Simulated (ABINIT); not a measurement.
# Cs2SnI6 (Fm-3m): Bethe-Salpeter spectra with ABINIT, part 2 of 2

Wanted: excitons and ε₂ of Cs2SnI6 (Fm-3m), with cost.

ABINIT 10.8.3; PBE and many-body steps on it, plane waves. Known limits of the many-body steps: not at the basis limit; no spin-orbit coupling; coarse k mesh; bindings not settled in the k mesh.

So far. Step 5 (Excitons): The lowest state lies at 1.082 eV, 0.254 eV under the direct gap. Step 6 (Triplet (no exchange term)): The lowest triplet lies at 1.040 eV; without spin-orbit coupling triplets are dark, so no spectrum is read.

**7. Beyond Tamm-Dancoff**

Level of this step: Bethe-Salpeter equation on PBE with a scissors shift, plane waves, norm-conserving pseudopotentials (ABINIT).

run.abi

```
acell 3*1.0 Angstrom
rprim 
  -0.000000000000 5.813800000000 5.813800000000
  5.813800000000 -0.000000000000 5.813800000000
  5.813800000000 5.813800000000 -0.000000000000
ntypat 3
znucl 55 50 53
natom 9
typat 1 1 2 3 3 3 3 3 3
xred 
  0.250000000000 0.250000000000 0.250000000000
  0.750000000000 0.750000000000 0.750000000000
  0.000000000000 0.000000000000 0.000000000000
  0.754640000000 0.245360000000 0.245360000000
  0.245360000000 0.754640000000 0.245360000000
  0.245360000000 0.754640000000 0.754640000000
  0.754640000000 0.245360000000 0.754640000000
  0.245360000000 0.245360000000 0.754640000000
  0.754640000000 0.754640000000 0.245360000000
pp_dirpath "pseudos"
pseudos "Cs.upf, Sn.upf, I.upf"
ecut 38
ngkpt 2 2 2
nshiftk 1
shiftk 0 0 0
kptopt 1
chksymbreak 0
istwfk *1
occopt 1
irdwfk 1
optdriver 99
bs_calctype 1
mbpt_sciss 1.167 eV
bs_loband 80
nband 97
bs_exchange_term 1
bs_coulomb_term 11
bs_coupling 1
bs_algorithm 1
bs_freq_mesh 0 5 0.05 eV
zcut 0.15 eV
ecuteps 3
ecutwfn 19
inclvkb 2
irdscr 1
indata_prefix "in"
outdata_prefix "out"
tmpdata_prefix "tmp"
```

Run with:

```
$ OMP_NUM_THREADS=1 mpirun -n 4 abinit run.abi > log
```

Numbers of over 12 decimals in the logs are rounded to 6 here.

The log of the run:

```text
.Version 10.8.3 of ABINIT. v10.8.2 released Aug 2026.

 Symmetries : space group Fm -3 m (#225); Bravais cF (face-center cubic)
[... echo of the input left out ...]
== DATASET  1 ==================================================================
-   mpi_nproc: 4, omp_nthreads: 1 (-1 if OMP is not activated)

--- !DatasetInfo
iteration_state: {dtset: 1, }
dimensions: {natom: 9, nkpt: 3, mband: 97, nsppol: 1, nspinor: 1, nspden: 1, mpw: 10489, }
cutoff_energies: {ecut:  19.0, pawecutdg:  -1.0, }
electrons: {nelect:   1.90000000E+02, charge:   0.00000000E+00, occopt:   1.00000000E+00, tsmear:   1.00000000E-02, }

 Exciton: Calculation of dielectric properties by solving the Bethe-Salpeter equation
 in frequency domain and reciprocal space on a transitions basis set.
 Based on a program developed by L. Reining, V. Olevano, F. Sottile,
 S. Albrecht, and G. Onida. Incorporated in ABINIT by M. Giantomassi.

.Using double precision arithmetic ; gwpc =  8

[... cell and pseudopotentials left out ...]
--------------------------------------------------------------------------------

 ==== K-mesh for the wavefunctions ====
 Number of points in the irreducible wedge :     3
[... list of points left out ...]
 Together with 48 symmetry operations and time-reversal symmetry
 yields     8 points in the full Brillouin Zone.

 ==== Q-mesh for the screening function ====
 Number of points in the irreducible wedge :     3
[... list of points left out ...]
 Together with 48 symmetry operations and time-reversal symmetry
 yields     8 points in the full Brillouin Zone.

 vcoul_init : cutoff-mode = AUXILIARY_FUNCTION
 q-points for optical limit:   1
     1)      0.000010    0.000020    0.000030
 setmesh: FFT mesh size selected  =    45x   45x   45
[...]
q = (  2.019056  0.000000  0.000000) [r.l.u.]
 q = (  0.000000  2.019056  0.000000) [r.l.u.]
 q = (  0.000000  0.000000  2.019056) [r.l.u.]
 q = (  0.000000  1.748554  1.748554) [r.l.u.]
 q = (  1.748554  0.000000  1.748554) [r.l.u.]
 q = (  1.748554  1.748554  0.000000) [r.l.u.]
 Number of electrons calculated from density =  188.1345; Expected =  190.0000
 average of density, n =  0.070935
 r_s =    1.4986
 omega_plasma =   25.6913 [eV]

. Writing resonant excitonic Hamiltonian on file out_BSR; file size=   0.00 [Gb].
. Writing coupling excitonic Hamiltonian on file out_BSC; file size=   0.00 [Gb].
. Direct diagonalization of the full excitonic Hamiltonian, Matrix size= 512
. Using LAPACK sequential version to solve FHv = ev with H positive definite.
 First excitonic eigenvalue:    1.08 [eV].
 Last  excitonic eigenvalue:    8.78 [eV].

 GW  direct gap       1.34  0.00 [eV]
 EXC direct gap       1.08  0.00 [eV]
 EXC binding energy   0.25  0.00 [eV]

 Excitonic eigenvalues up to the GW energy gap [eV]
257 (  1.08  0.00)
258 (  1.08  0.00)
259 (  1.09  0.00)

 Macroscopic dielectric function:
 omega [eV] <KS_RPA_nlf>  <GW_RPA_nlf>  <BSE>
   0.0000   9.8922   0.0000   4.9146   0.0000   5.1126   0.0000
   0.0500   9.9256   0.2539   4.9168   0.0132   5.1158   0.0195
   0.1000  10.0268   0.5238   4.9232   0.0265   5.1252   0.0393
[...]
0.4000  12.2723   4.2240   5.0579   0.1158   5.3257   0.1770
   0.4500  12.7636   5.9189   5.0982   0.1336   5.3867   0.2062

 Writing KS-RPA macroscopic dielectric function without local fields to file: out_RPA_NLF_MDF
 Writing GW-RPA macroscopic dielectric function without local fields to file: out_GW_NLF_MDF
 Writing EXC Macroscopic dielectric function to file: out_EXC_MDF

== END DATASET(S) ==============================================================
================================================================================

 -outvars: echo values of variables after computation  --------
           etotal      0.0000000000E+00
            nband          97
             nkpt           3
          spgroup         225
 [... the other variables as echoed above ...]

 Calculation completed.
```

It took 54 s on 4 MPI ranks of Arm Neoverse V2, shared host; peak memory 1.7 GiB.

Numbers from this step:

```
direct gap of the transition levels              : 1.336 eV
transitions in the window                        : 256
lowest state                                     : 1.08 eV
binding of the lowest state below the direct gap : 0.2560 eV
Coulomb term of one mesh cell                    : 0.2539 eV
```

The binding is 1.0 times the screened Coulomb term of one mesh cell (0.25 eV), so it is not shown settled.

The lowest state lies at 1.080 eV, 0.256 eV under the direct gap.

Mean over the three Cartesian directions of q; broadening 0.15 eV; transition window only. Limits: finite bands, cutoff and mesh; no spin-orbit coupling; coarse k mesh; exciton not shown settled in the k mesh. Table of ε₂ by photon energy; read off at these points:

```tsv
photon energy (eV)	BSE	no electron-hole interaction	Kohn-Sham, no shift
0.00	0	0	0
0.20	0.0805	0.0539	1.19
0.40	0.177	0.116	4.22
0.60	0.315	0.196	14.7
0.65	0.361	0.221	15.6
0.80	0.548	0.315	7.24
1.00	1.03	0.516	2.39
1.20	2.27	0.918	1.37
1.40	7.05	1.93	1.67
1.55	16.0	4.11	3.24
1.60	15.8	5.57	3.60
1.80	5.03	15.9	1.56
2.00	1.89	6.00	0.903
2.20	1.11	2.22	1.17
2.40	1.24	1.42	0.679
2.60	0.844	1.97	0.751
2.80	0.482	3.56	0.653
3.00	0.445	1.39	0.619
3.20	0.596	0.957	0.807
3.40	0.981	1.16	1.73
3.60	1.73	0.681	2.43
3.80	1.02	0.817	5.43
3.85	0.888	0.830	5.52
4.00	0.814	0.640	5.22
4.20	0.813	0.657	2.38
4.40	1.54	0.909	2.09
4.60	2.94	1.91	2.88
4.70	3.93	2.13	3.20
4.80	3.44	2.76	2.96
5.00	3.22	5.56	1.80
```

**8. Model screening**

Edit run.abi of step 7 so:

```diff
@@ -33,9 +33,9 @@
 mbpt_sciss 1.167 eV
-bs_loband 80
-nband 97
+bs_loband 79
+nband 106
 bs_exchange_term 1
-bs_coulomb_term 11
-bs_coupling 1
-bs_algorithm 1
-bs_freq_mesh 0 5 0.05 eV
+bs_coulomb_term 21
+bs_coupling 0
+bs_algorithm 2
+bs_freq_mesh 0 7 0.05 eV
 zcut 0.15 eV
@@ -44,3 +44,6 @@
 inclvkb 2
-irdscr 1
+mdf_epsinf 11
+irdden 1
+bs_haydock_niter 300
+bs_haydock_tol -0.02 0
 indata_prefix "in"
```

The log of the run:

```text
.Version 10.8.3 of ABINIT. v10.8.2 released Aug 2026.

 Symmetries : space group Fm -3 m (#225); Bravais cF (face-center cubic)
[... echo of the input left out ...]
== DATASET  1 ==================================================================
-   mpi_nproc: 4, omp_nthreads: 1 (-1 if OMP is not activated)

--- !DatasetInfo
iteration_state: {dtset: 1, }
dimensions: {natom: 9, nkpt: 3, mband: 106, nsppol: 1, nspinor: 1, nspden: 1, mpw: 10489, }
cutoff_energies: {ecut:  19.0, pawecutdg:  -1.0, }
[...]
0.0500  11.6530   0.2547   6.3525   0.0137   6.5289   0.0181
   0.1000  11.7546   0.5255   6.3592   0.0275   6.5377   0.0363
[...]
0.4000  14.0084   4.2306   6.4985   0.1195   6.7226   0.1618
   0.4500  14.5020   5.9265   6.5401   0.1377   6.7785   0.1879

== END DATASET(S) ==============================================================
================================================================================

 -outvars: echo values of variables after computation  --------
           etotal      0.0000000000E+00
            nband         106
             nkpt           3
          spgroup         225
 [... the other variables as echoed above ...]

 Calculation completed.
```

It took 5.9 min on 4 MPI ranks; peak memory 1.9 GiB.

This step gave:

| Property | Result |
| --- | --- |
| direct gap of the transition levels | 1.336 eV |
| transitions in the window | 1496 |
| Coulomb term of one mesh cell | 0.2539 eV |

The ε₂ has structure finer than the step of the table below, so its rows give means over 0.2 eV, whole bins alone (the curve runs from 0 to 6.95 eV). Peaks (eV: height): BSE 1.60: 15.4, 4.75: 4.53, 6.50: 8.46; no electron-hole interaction 1.80: 15.9, 2.75: 3.65, 5.15: 6.37, 5.85: 7.76, 6.40: 6.35; Kohn-Sham, no shift 0.65: 15.6, 1.60: 3.64, 4.00: 6.33, 4.65: 7.75, 5.95: 8.12.

Mean over the three Cartesian directions of q; broadening 0.15 eV; transition window only. Limits: finite bands, cutoff and mesh; no spin-orbit coupling; coarse k mesh; exciton not shown settled in the k mesh. The ε₂ by photon energy; means over each step:

```tsv
photon energy (eV)	BSE	no electron-hole interaction	Kohn-Sham, no shift
0.2	0.0748	0.0562	1.27
0.4	0.163	0.120	4.63
0.6	0.287	0.204	13.2
0.8	0.489	0.326	7.81
1.0	0.888	0.535	2.56
1.2	1.91	0.955	1.45
1.4	5.63	2.05	1.81
1.6	13.5	6.09	3.24
1.8	6.74	13.9	1.72
2.0	2.35	6.55	1.00
2.2	1.43	2.36	1.14
2.4	1.91	1.51	0.786
2.6	2.82	2.13	0.827
2.8	1.32	3.25	0.781
3.0	0.857	1.54	0.781
3.2	0.932	1.06	1.13
3.4	0.769	1.15	2.26
3.6	1.03	0.792	3.13
3.8	0.899	0.881	5.62
4.0	0.811	0.785	6.00
4.2	0.856	0.835	3.68
4.4	1.45	1.28	3.74
4.6	2.72	2.45	6.71
4.8	4.19	3.45	6.00
5.0	3.86	5.90	4.22
5.2	2.57	5.77	5.92
5.4	2.53	3.43	6.19
5.6	4.22	4.09	5.89
5.8	3.84	7.08	6.50
6.0	3.26	5.50	7.40
6.2	4.74	4.36	4.13
6.4	7.44	6.09	3.88
6.6	7.72	6.21	5.00
6.8	6.34	5.88	4.92
```

**9. Empty states on the mesh, 2×2×2 mesh, 122 bands**

This step: DFT, PBE, plane waves, norm-conserving pseudopotentials.

Edit run.abi of step 8 so:

```diff
@@ -24,26 +24,13 @@
 nshiftk 1
-shiftk 0 0 0
-kptopt 1
+shiftk 0.11 0.21 0.31
+kptopt 3
 chksymbreak 0
+iscf -2
+irdden 1
 istwfk *1
-occopt 1
-irdwfk 1
-optdriver 99
-bs_calctype 1
-mbpt_sciss 1.167 eV
-bs_loband 79
-nband 106
-bs_exchange_term 1
-bs_coulomb_term 21
-bs_coupling 0
-bs_algorithm 2
-bs_freq_mesh 0 7 0.05 eV
-zcut 0.15 eV
-ecuteps 3
-ecutwfn 19
-inclvkb 2
-mdf_epsinf 11
-irdden 1
-bs_haydock_niter 300
-bs_haydock_tol -0.02 0
+nband 122
+nbdbuf 10
+tolwfr 1e-09
+nstep 60
+prtvol 0
 indata_prefix "in"
```

The log of the run:

```text
.Version 10.8.3 of ABINIT. v10.8.2 released Aug 2026.

 Symmetries : space group Fm -3 m (#225); Bravais cF (face-center cubic)
[... echo of the input left out ...]
== DATASET  1 ==================================================================
-   mpi_nproc: 4, omp_nthreads: 1 (-1 if OMP is not activated)

--- !DatasetInfo
iteration_state: {dtset: 1, }
dimensions: {natom: 9, nkpt: 8, mband: 122, nsppol: 1, nspinor: 1, nspden: 1, mpw: 29726, }
cutoff_energies: {ecut:  38.0, pawecutdg:  -1.0, }
[...]
0.31138    0.31244    0.33517    0.33943    0.33947    0.37530    0.38057    0.40261
   0.41053    0.41075    0.42625    0.42785    0.42814    0.43734    0.46799    0.47393
   0.47760    0.49112
 prteigrs : prtvol=0 or 1, do not print more k-points.

== END DATASET(S) ==============================================================
================================================================================

 -outvars: echo values of variables after computation  --------
            nband         122
             nkpt           8
          spgroup         225
 [... the other variables as echoed above ...]

 Calculation completed.
```

The job ended after 6.5 min (4 MPI ranks; peak memory 1.1 GiB).

This step gave:

```
gap                                                           : 0.4188 eV
k of the valence top                                          : 0.055, 0.105, 0.155
k of the conduction bottom                                    : 0.055, 0.105, 0.155
least direct gap                                              : 0.4188 eV
k points computed                                             : 8
lowest point of the top converged band, above the valence top : 7.278 eV
```

On this mesh the gap is 0.419 eV.

**10. Shifted k mesh (2×2×2)**

This step: Bethe-Salpeter equation on PBE with a scissors shift, plane waves, norm-conserving pseudopotentials.

Edit run.abi of step 9 so:

```diff
@@ -27,10 +27,23 @@
 chksymbreak 0
-iscf -2
+istwfk *1
+occopt 1
+irdwfk 1
+optdriver 99
+bs_calctype 1
+mbpt_sciss 1.167 eV
+bs_loband 79
+nband 106
+bs_exchange_term 1
+bs_coulomb_term 21
+bs_coupling 0
+bs_algorithm 2
+bs_freq_mesh 0 8 0.05 eV
+zcut 0.15 eV
+ecuteps 3
+ecutwfn 19
+inclvkb 2
+mdf_epsinf 11
 irdden 1
-istwfk *1
-nband 122
-nbdbuf 10
-tolwfr 1e-09
-nstep 60
-prtvol 0
+bs_haydock_niter 300
+bs_haydock_tol -0.02 0
 indata_prefix "in"
```

The log of the run:

```text
.Version 10.8.3 of ABINIT. v10.8.2 released Aug 2026.

 Symmetries : space group Fm -3 m (#225); Bravais cF (face-center cubic)
[... echo of the input left out ...]
== DATASET  1 ==================================================================
-   mpi_nproc: 4, omp_nthreads: 1 (-1 if OMP is not activated)

--- !DatasetInfo
iteration_state: {dtset: 1, }
dimensions: {natom: 9, nkpt: 8, mband: 106, nsppol: 1, nspinor: 1, nspden: 1, mpw: 10514, }
cutoff_energies: {ecut:  19.0, pawecutdg:  -1.0, }
[...]
0.0500   5.5135   0.0309   4.0319   0.0036   4.0013   0.0043
   0.1000   5.5275   0.0628   4.0337   0.0072   4.0034   0.0085
[...]
0.4000   5.8465   0.3592   4.0700   0.0303   4.0466   0.0365
   0.4500   5.9515   0.4530   4.0806   0.0346   4.0594   0.0419

== END DATASET(S) ==============================================================
================================================================================

 -outvars: echo values of variables after computation  --------
           etotal      0.0000000000E+00
            nband         106
             nkpt           8
          spgroup         225
 [... the other variables as echoed above ...]

 Calculation completed.
```

It took 7.2 min on 4 MPI ranks; peak memory 4.1 GiB; 29 min of CPU time.

Numbers from this step:

* direct gap of the transition levels: 1.586 eV
* transitions in the window: 1496
* Coulomb term of one mesh cell: 0.2539 eV

**11. The runs together**

Times are wall times on 4 MPI ranks of Arm Neoverse V2, shared host, good to a factor of about two.

```tsv
run	mesh	transitions	broadening (eV)	direct gap (eV)	lowest state (eV)	binding (eV)	mesh cell's term (eV)	tallest peak (eV)	height	time
excitons	2×2×2	1496	0.15	1.336	1.082	0.254	0.254	1.55	17.0	5.8 min
triplet (no exchange term)	2×2×2	256	0.15	1.336	1.040	0.296	0.254	-	-	45 s
beyond Tamm-Dancoff	2×2×2	256	0.15	1.336	1.080	0.256	0.254	1.55	16.0	54 s
model screening	2×2×2	1496	0.15	1.336	-	-	0.254	1.60	15.4	5.9 min
shifted k mesh (2×2×2)	2×2×2	1496	0.15	1.586	-	-	0.254	6.55	6.31	7.2 min
```

**12. Results**

* excitons: lowest state 1.082 eV (not settled in the k mesh)
* triplet (no exchange term): lowest state 1.040 eV (not settled in the k mesh)
* beyond Tamm-Dancoff: lowest state 1.080 eV (not settled in the k mesh)
* model screening: tallest peak 1.6 eV
* shifted k mesh (2×2×2): tallest peak 6.5 eV

**Reading.** On the 2×2×2 mesh the lowest exciton lies at 1.082 eV, 0.254 eV below the direct gap; one cell of the mesh carries a screened Coulomb term of 0.25 eV, so this binding is not shown settled. That state is dark or weak; the first strong one lies at 1.572 eV. Bindings below are those of the lowest state. Triplet (no exchange term), against «excitons (2×2×2)»: the lowest state moves by −0.042 eV (keys changed: bs_loband, nband, bs_exchange_term and bs_freq_mesh). Triplets are dark. Beyond Tamm-Dancoff, against «excitons (2×2×2)»: the lowest state stays within 0.01 eV (keys changed: bs_loband, nband, bs_coupling and bs_freq_mesh). Model screening, against «excitons (2×2×2)»: the tallest peak goes from 1.55 eV to 1.60 eV (keys changed: bs_coulomb_term, bs_algorithm, irdscr, mdf_epsinf, irdden, bs_haydock_niter and bs_haydock_tol). Shifted k mesh (2×2×2), against «model screening (2×2×2)»: the tallest peak goes from 1.60 eV to 6.55 eV (keys changed: shiftk, kptopt and bs_freq_mesh). For «beyond Tamm-Dancoff» the program prints the energy to 0.01 eV alone, so further digits and smaller shifts mean nothing. Lines within a few meV of each other can be one level split by numerical noise, or distinct levels. Screening is static and electronic alone, and only transitions inside the band window count. The 2×2×2 mesh is coarse for this cell, which bears on the long-range parts of exchange and screening. The many-body steps are scalar-relativistic: spin-orbit coupling is not in them.

[Paths, hosts, dates, memory and timing lines, banners, echoed tables and standing remarks are left out of the program output.]

[Logs are printed without paths, hosts, clocks, repeated set-up lines and the standing remarks that a program may print on its own settings, such as how far it seeks lower states.]

[Runs of the session that timed out or met a known fault of the program may be left out.]

[Hosts, paths, dates, database ids (printed as entryN), source tags and the programs' standing remarks are cut or masked in the printed files.]

[G0W0 gaps are taken among the corrected bands and points alone; a level outside them can change the order at an edge.]

[Where the unnamed code stands beside ABINIT at settings called matched, ABINIT's density can come from a denser mesh and the files from another edition; pairs whose starting gaps differed by over 0.03 eV were left out, so agreement reads better than it is.]
